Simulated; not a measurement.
# Al2Pt: valence-band photoemission, part 3 of 4

Aim: the valence spectrum of Al2Pt from He I to hard X-rays, and which orbitals make each feature.

DFT, PBEsol, plane-wave PAW, default files, scalar-relativistic (the session's first sound run).

So far. Step 2 (The base run): At the Fermi level the DOS is 1.20 states/eV a cell, and on the broadened curves Al 3p holds 67 % of the total there. Step 3 (With spin–orbit coupling): Of the bands kept, 6 cross the Fermi level on this path (spinor bands, one electron each).

The database entry behind the starting cell differs from later determinations by our own check (0.1 to 0.3 % short, probably kX units), so it need not match the best structure at ambient conditions.

## Step 5: With RPBE

This step: DFT, RPBE, plane-wave PAW, default files, scalar-relativistic.

The run is repeated with RPBE on the same cell, to see how much the levels hang on the functional.

File input.yaml:

```yaml
crystal:
  lattice:
    - [0.0, 2.955, 2.955]
    - [2.955, 0.0, 2.955]
    - [2.955, 2.955, 0.0]
  atoms:
    - { symbol: Pt, position: [0.0, 0.0, 0.0] }
    - { symbol: Al, position: [0.75, 0.75, 0.75] }
    - { symbol: Al, position: [0.25, 0.25, 0.25] }
kpoints:
  mp_grid: { grid: [12, 12, 12] }
  band_path:
    path:
      - [[0.0, 0.0, 0.0], [0.5, 0.0, 0.5], [0.625, 0.25, 0.625]]
      - [[0.375, 0.375, 0.75], [0.0, 0.0, 0.0], [0.5, 0.5, 0.5], [0.5, 0.25, 0.75], [0.5, 0.0, 0.5]]
    npoints: 15
scf:
  occupations: { method: fermi_dirac, width: 0.05 }
  n_extra_bands: 10
hamiltonian:
  xc: rpbe
  pseudopotentials: { kind: paw }
output:
  forces: true
  stress: true
  dos:
    projected: true
    de: 0.05
    e_range: [-30, 12]
    nscf_kmesh: { grid: [18, 18, 18] }
  fatbands: true
```

Command:

```console
$ dft run input.yaml --threads 2 --pin off --max-ram 4096MiB --backend cpu --events-out ev --progress --plain --runs-dir out
```

Numbers of over 12 decimals in the logs are rounded to 6 here.

What it wrote:

```text
[...]
Crystal: 3 atoms, lattice volume = 51.606 Å³
Basis set: ecut = 420 eV, 965 PW (Γ), exchange–correlation on 60×60×60 points (8 copies of the dense FFT grid, shifted against one another)
Bands: 22, of which v1, the nominal top of the filled ones, is band 12 counted from 1 (11 counted from 0)
Symmetry: 48 space group operations
[...]
k-points: 72 of 1728
[...]
SCF iter   1: F=—  HF=-13620.287525 eV  |F-HF|=—  |Δ(HF+E_count)|=         —  Δρ=2.04e-3  dr2=9.38e-4  ethr=1.77e-3  ⟨swp⟩=5.5  Hψ=7970  notcnv=0  defer=29
[...]
SCF iter   6: F=-13620.288124 eV  HF=-13620.288124 eV  |F-HF|=3.73e-9  |Δ(HF+E_count)|=  7.99e-10  Δρ=3.28e-6  dr2=1.09e-8  ethr=3.18e-10  ⟨swp⟩=6.5  Hψ=7379  notcnv=0
SCF 1 converged in 6 iterations: F = -13620.288124 eV  dr2 = 1.09e-8
[...]
SCF converged after 6 iterations
Free energy (F): -13620.288124 eV
[...]
Internal energy: -13620.278348 eV  (E = F + TS)
E sigma→0 (E₀):  -13620.283236 eV
Entropy (-TS):   -0.009776 eV (-3.259 meV/atom)
Fermi energy:    11.521650 eV
[...]
--- Stress (GPa, compression-positive) ---
        4.761588      -0.000000       0.000000
       -0.000000       4.761588       0.000000
        0.000000       0.000000       4.761588
  P = ⅓ Tr σ = 4.7616 GPa (47.616 kbar)
--- Band table (eV; the first three rows and the last of 72) ---
  k-point 0: bands = [... 8 lower, 7.7770, 7.7770, 14.5824, 15.3015, 15.3015, 15.3015, 16.9140, 16.9140, ... 6 higher]
  k-point 1: bands = [... 8 lower, 7.7654, 7.7654, 14.0055, 14.7867, 15.0263, 15.0263, 17.2256, 17.2256, ... 6 higher]
  k-point 2: bands = [... 8 lower, 7.7465, 7.7465, 12.2751, 14.4417, 14.4417, 15.0501, 17.2822, 17.2890, ... 6 higher]
  k-point 71: bands = [... 8 lower, 7.7015, 8.2210, 8.7091, 8.7091, 10.6045, 16.7163, 16.7163, 17.6897, ... 6 higher]
```

Wall time 15 s (2 threads of AMD EPYC 7R43, shared host); peak memory 0.42 GiB; 28 s of CPU time.

This step gave:

```yaml
free_energy: -13620.2881 eV
energy_at_zero_smearing: -13620.2832 eV
smearing_term_ts: 0.009776 eV
fermi_energy: 11.52 eV
pressure: 4.762 GPa
share_of_occupied_states_in_no_projected_shell: 0.0105 of the occupied states in the window
dos_at_the_fermi_level: 1.200 states/eV/cell
```

Electronic bands along the path, in eV, zero at the Fermi level; # counts the bands kept:

| point | #5 | #6 | #7 | #8 | #9 | #10 | #11 | #12 |
| --- | --- | --- | --- | --- | --- | --- | --- | --- |
| Γ | -3.72 | -3.72 | 3.09 | 3.81 | 3.81 | 3.81 | 5.42 | 5.42 |
| 0.47 of the way | -4.18 | -3.50 | 0.38 | 0.74 | 0.74 | 3.13 | 3.96 | 7.33 |
| X | -3.79 | -3.42 | -3.22 | -1.61 | -1.61 | 3.19 | 3.39 | 8.02 |
| 0.47 of the way | -3.71 | -3.62 | -3.36 | -1.72 | -1.34 | 3.27 | 3.88 | 7.58 |
| U | -3.97 | -3.66 | -3.05 | -2.01 | -0.61 | 3.33 | 5.43 | 6.75 |
| jump to K | -3.97 | -3.66 | -3.05 | -2.01 | -0.61 | 3.33 | 5.43 | 6.75 |
| 0.47 of the way | -3.96 | -3.51 | -1.51 | -0.36 | 2.19 | 4.17 | 5.25 | 5.57 |
| Γ | -3.72 | -3.72 | 3.09 | 3.81 | 3.81 | 3.81 | 5.42 | 5.42 |
| 0.53 of the way | -3.72 | -3.72 | -1.18 | 2.14 | 2.14 | 3.87 | 5.44 | 5.44 |
| L | -3.71 | -3.49 | -3.49 | 1.02 | 1.02 | 3.83 | 5.16 | 5.16 |
| 0.47 of the way | -4.09 | -3.51 | -3.28 | -0.80 | 0.22 | 3.83 | 5.22 | 6.86 |
| W | -3.79 | -3.27 | -2.78 | -2.78 | -0.89 | 5.22 | 5.22 | 6.20 |
| 0.47 of the way | -3.79 | -3.46 | -3.27 | -2.04 | -1.12 | 3.86 | 4.26 | 6.87 |
| X | -3.79 | -3.42 | -3.22 | -1.61 | -1.61 | 3.19 | 3.39 | 8.02 |

Of the projections kept (Pt s, Pt d, Al s, Al p, not projected), the largest for each band there; the rest of the weight can lie on other orbitals:

| point | #5 | #6 | #7 | #8 | #9 | #10 | #11 | #12 |
| --- | --- | --- | --- | --- | --- | --- | --- | --- |
| Γ | Pt d 0.98 | Pt d 0.98 | Al s 0.99 | not projected 0.97 | not projected 0.97 | not projected 0.97 | Al p 0.81 | Al p 0.81 |
| X | Pt d 0.97 | Pt d 0.62 | Pt d 1.00 | Al p 0.97 | Al p 0.97 | Al s 0.72 | Pt s 0.43 | not projected 1.00 |
| U | Pt d 0.94 | Pt d 0.87 | Pt d 0.67 | Pt d 0.50 | Al p 0.84 | Al s 0.45 | Pt s 0.35 | Al p 0.66 |
| K | Pt d 0.94 | Pt d 0.87 | Pt d 0.67 | Pt d 0.50 | Al p 0.84 | Al s 0.45 | Pt s 0.35 | Al p 0.66 |
| Γ | Pt d 0.98 | Pt d 0.98 | Al s 0.99 | not projected 0.97 | not projected 0.97 | not projected 0.97 | Al p 0.81 | Al p 0.81 |
| L | Pt d 0.71 | Pt d 0.99 | Pt d 0.99 | Al p 0.91 | Al p 0.91 | Al s 0.53 | Al p 0.78 | Al p 0.78 |

The DOS has structure finer than the step of the table below, so its rows give means over 1 eV, whole bins alone (the curve runs from -11.7 to 8.93 eV). Peaks (eV: height): total -6.0: 7.24, -4.8: 7.79, -3.9: 5.86, -3.6: 8.00; Pt 5d -6.0: 3.24, -4.8: 6.14, -3.9: 4.95, -3.6: 7.09; Al 3p -6.0: 1.35, -4.8: 1.51, 5.2: 1.64, 6.2: 1.37; Al 3s -6.0: 2.54, 3.7: 1.22, 5.2: 0.540; Pt 6s -7.9: 0.184, -3.6: 0.245, 3.9: 0.165, 6.5: 0.415.

* holds the states left over by the projection beside any projected weight of its own. The DOS by E, zero at the Fermi level; means over each step; values in states/eV/cell:

| E (eV) | total | Pt 5d | Al 3p | Al 3s | Pt 6s | Pt 6p* |
| --- | --- | --- | --- | --- | --- | --- |
| -11 | 0 | 0 | 0 | 0 | 0 | 0 |
| -10 | 0.128 | 2.3e-4 | 0.0210 | 0.0575 | 0.0488 | 6.2e-4 |
| -9 | 0.391 | 0.00637 | 0.125 | 0.144 | 0.112 | 0.00260 |
| -8 | 0.698 | 0.0566 | 0.266 | 0.216 | 0.154 | 0.00505 |
| -7 | 0.630 | 0.103 | 0.224 | 0.191 | 0.106 | 0.00514 |
| -6 | 2.06 | 0.977 | 0.429 | 0.610 | 0.0234 | 0.0207 |
| -5 | 3.07 | 2.24 | 0.677 | 0.104 | 0.0342 | 0.0156 |
| -4 | 4.39 | 3.65 | 0.491 | 0.0693 | 0.154 | 0.0307 |
| -3 | 1.95 | 1.41 | 0.293 | 0.135 | 0.0894 | 0.0263 |
| -2 | 0.879 | 0.265 | 0.398 | 0.127 | 0.0600 | 0.0285 |
| -1 | 1.15 | 0.258 | 0.686 | 0.122 | 0.0379 | 0.0502 |
| 0 | 1.20 | 0.198 | 0.799 | 0.103 | 0.0238 | 0.0781 |
| 1 | 0.873 | 0.0916 | 0.608 | 0.0648 | 0.0132 | 0.0961 |
| 2 | 0.382 | 0.0340 | 0.224 | 0.0354 | 0.00673 | 0.0814 |
| 3 | 0.609 | 0.0855 | 0.147 | 0.254 | 0.0269 | 0.0949 |
| 4 | 1.85 | 0.172 | 0.613 | 0.681 | 0.141 | 0.243 |
| 5 | 1.44 | 0.117 | 0.725 | 0.259 | 0.116 | 0.221 |
| 6 | 2.19 | 0.134 | 1.22 | 0.242 | 0.224 | 0.372 |
| 7 | 1.93 | 0.0571 | 0.996 | 0.151 | 0.200 | 0.522 |
| 8 | 1.60 | 0.0302 | 0.625 | 0.112 | 0.0751 | 0.755 |

Side by side:

| quantity | this run | base run | difference |
| --- | --- | --- | --- |
| DOS at the Fermi level (states/eV/cell) | 1.2004 | 1.2005 | -1.0e-4 |

## Step 6: Another volume

This step: DFT, PBEsol, plane-wave PAW, default files, scalar-relativistic.

A changed volume shows how band widths and levels follow the bond length.

The cell differs from the one that the last finished run ended in (a 4.179 → 4.123 Å, b 4.179 → 4.123 Å, c 4.179 → 4.123 Å).

input.yaml: that of step 5 with these lines changed.

```diff
@@ -2,5 +2,5 @@
   lattice:
-    - [0.0, 2.955, 2.955]
-    - [2.955, 0.0, 2.955]
-    - [2.955, 2.955, 0.0]
+    - [0.0, 2.9150626719, 2.9150626719]
+    - [2.9150626719, 0.0, 2.9150626719]
+    - [2.9150626719, 2.9150626719, 0.0]
   atoms:
@@ -20,3 +20,3 @@
 hamiltonian:
-  xc: rpbe
+  xc: pbesol
   pseudopotentials: { kind: paw }
```

What it wrote:

```text
[...]
Crystal: 3 atoms, lattice volume = 49.542 Å³
Basis set: ecut = 420 eV, 941 PW (Γ), exchange–correlation on 60×60×60 points (8 copies of the dense FFT grid, shifted against one another)
Bands: 22, of which v1, the nominal top of the filled ones, is band 12 counted from 1 (11 counted from 0)
Symmetry: 48 space group operations
[...]
k-points: 72 of 1728
[...]
SCF iter   1: F=—  HF=-13435.492332 eV  |F-HF|=—  |Δ(HF+E_count)|=         —  Δρ=2.80e-3  dr2=5.79e-3  ethr=1.77e-3  ⟨swp⟩=5.3  Hψ=7944  notcnv=0  defer=29
[...]
SCF iter   6: F=-13435.491217 eV  HF=-13435.491217 eV  |F-HF|=2.80e-8  |Δ(HF+E_count)|=   3.88e-8  Δρ=8.45e-6  dr2=4.55e-8  ethr=4.17e-10  ⟨swp⟩=8.4  Hψ=7321  notcnv=0
SCF 1 converged in 6 iterations: F = -13435.491217 eV  dr2 = 4.55e-8
[...]
SCF converged after 6 iterations
Free energy (F): -13435.491217 eV
[...]
Internal energy: -13435.481522 eV  (E = F + TS)
E sigma→0 (E₀):  -13435.486370 eV
Entropy (-TS):   -0.009695 eV (-3.232 meV/atom)
Fermi energy:    11.936192 eV
[...]
--- Stress (GPa, compression-positive) ---
        5.084528       0.000000       0.000000
        0.000000       5.084528       0.000000
        0.000000       0.000000       5.084528
  P = ⅓ Tr σ = 5.0845 GPa (50.845 kbar)
--- Band table (eV; the first three rows and the last of 72) ---
  k-point 0: bands = [... 8 lower, 8.0295, 8.0295, 15.2091, 15.7341, 15.7341, 15.7341, 17.5677, 17.5677, ... 6 higher]
  k-point 1: bands = [... 8 lower, 8.0171, 8.0171, 14.4830, 15.3791, 15.4844, 15.4844, 17.8480, 17.8480, ... 6 higher]
  k-point 2: bands = [... 8 lower, 7.9969, 7.9969, 12.7014, 14.9166, 14.9166, 15.6520, 17.7616, 17.8291, ... 6 higher]
  k-point 71: bands = [... 8 lower, 7.9592, 8.5072, 9.0388, 9.0388, 10.9953, 17.2996, 17.2996, 18.0933, ... 6 higher]
```

Run time: 11 s. Hardware: 2 threads; peak memory 0.39 GiB.

This step gave:

```
free energy             : -13435.4912 eV
energy at zero smearing : -13435.4864 eV
smearing term TS        : 0.009695 eV
Fermi energy            : 11.94 eV
pressure                : 5.085 GPa
DOS at the Fermi level  : 1.169 states/eV/cell
```

The electronic bands at the labelled points (eV, zero at the Fermi level; # counts the bands kept):

| point | #5 | #6 | #7 | #8 | #9 | #10 | #11 | #12 |
| --- | --- | --- | --- | --- | --- | --- | --- | --- |
| Γ | -3.88 | -3.88 | 3.30 | 3.83 | 3.83 | 3.83 | 5.66 | 5.66 |
| 0.53 of the way | -4.50 | -3.59 | -0.33 | 0.29 | 0.29 | 3.38 | 3.77 | 7.93 |
| X | -3.95 | -3.56 | -3.34 | -1.68 | -1.68 | 3.39 | 3.45 | 8.07 |
| 0.53 of the way | -3.94 | -3.70 | -3.53 | -1.81 | -1.32 | 3.42 | 4.13 | 7.56 |
| U | -4.14 | -3.81 | -3.15 | -2.06 | -0.63 | 3.45 | 5.53 | 6.86 |
| jump to K | -4.14 | -3.81 | -3.15 | -2.06 | -0.63 | 3.45 | 5.53 | 6.86 |
| 0.47 of the way | -4.14 | -3.66 | -1.58 | -0.34 | 2.25 | 4.21 | 5.45 | 5.76 |
| Γ | -3.88 | -3.88 | 3.30 | 3.83 | 3.83 | 3.83 | 5.66 | 5.66 |
| 0.47 of the way | -3.90 | -3.90 | -0.58 | 2.47 | 2.47 | 3.95 | 5.64 | 5.68 |
| L | -3.85 | -3.64 | -3.64 | 1.03 | 1.03 | 3.82 | 5.33 | 5.33 |
| 0.47 of the way | -4.25 | -3.66 | -3.40 | -0.80 | 0.22 | 3.88 | 5.41 | 7.01 |
| W | -3.95 | -3.40 | -2.87 | -2.87 | -0.91 | 5.39 | 5.39 | 6.19 |
| 0.47 of the way | -3.95 | -3.58 | -3.40 | -2.11 | -1.16 | 4.08 | 4.27 | 6.99 |
| X | -3.95 | -3.56 | -3.34 | -1.68 | -1.68 | 3.39 | 3.45 | 8.07 |

Of the projections kept (Pt s, Pt d, Al s, Al p, not projected), the largest for each band there; the rest of the weight can lie on other orbitals:

| point | #5 | #6 | #7 | #8 | #9 | #10 | #11 | #12 |
| --- | --- | --- | --- | --- | --- | --- | --- | --- |
| Γ | Pt d 0.98 | Pt d 0.98 | Al s 0.99 | not projected 0.98 | not projected 0.98 | not projected 0.98 | Al p 0.81 | Al p 0.81 |
| X | Pt d 0.97 | Pt d 0.61 | Pt d 1.00 | Al p 0.97 | Al p 0.97 | Pt s 0.43 | Al s 0.73 | not projected 1.00 |
| U | Pt d 0.94 | Pt d 0.87 | Pt d 0.65 | Pt d 0.49 | Al p 0.84 | Al s 0.44 | Pt s 0.34 | Al p 0.66 |
| K | Pt d 0.94 | Pt d 0.87 | Pt d 0.65 | Pt d 0.49 | Al p 0.84 | Al s 0.44 | Pt s 0.34 | Al p 0.66 |
| Γ | Pt d 0.98 | Pt d 0.98 | Al s 0.99 | not projected 0.98 | not projected 0.98 | not projected 0.98 | Al p 0.81 | Al p 0.81 |
| L | Pt d 0.71 | Pt d 0.99 | Pt d 0.99 | Al p 0.92 | Al p 0.92 | Al s 0.54 | Al p 0.78 | Al p 0.78 |

Side by side:

| quantity | this run | base run | difference |
| --- | --- | --- | --- |
| DOS at the Fermi level (states/eV/cell) | 1.1693 | 1.2005 | -0.0312 |

Of the bands kept, 3 cross the Fermi level on this path.

(Part 3 of 4 ends here.)

[Logs are printed without paths, hosts, clocks, repeated set-up lines and the standing remarks that a program may print on its own settings, such as how far it seeks lower states.]

[Hosts, paths, dates, database ids (printed as entryN), source tags and the programs' standing remarks are cut or masked in the printed files.]

[Maps of the electrostatic potential energy from the program leave out the sawtooth potential of an applied field or a dipole correction, so their vacuum need not be flat; work functions include it.]

[Peak lists hold at most the 14 tallest peaks of each spectrum; further lines can be left out.]
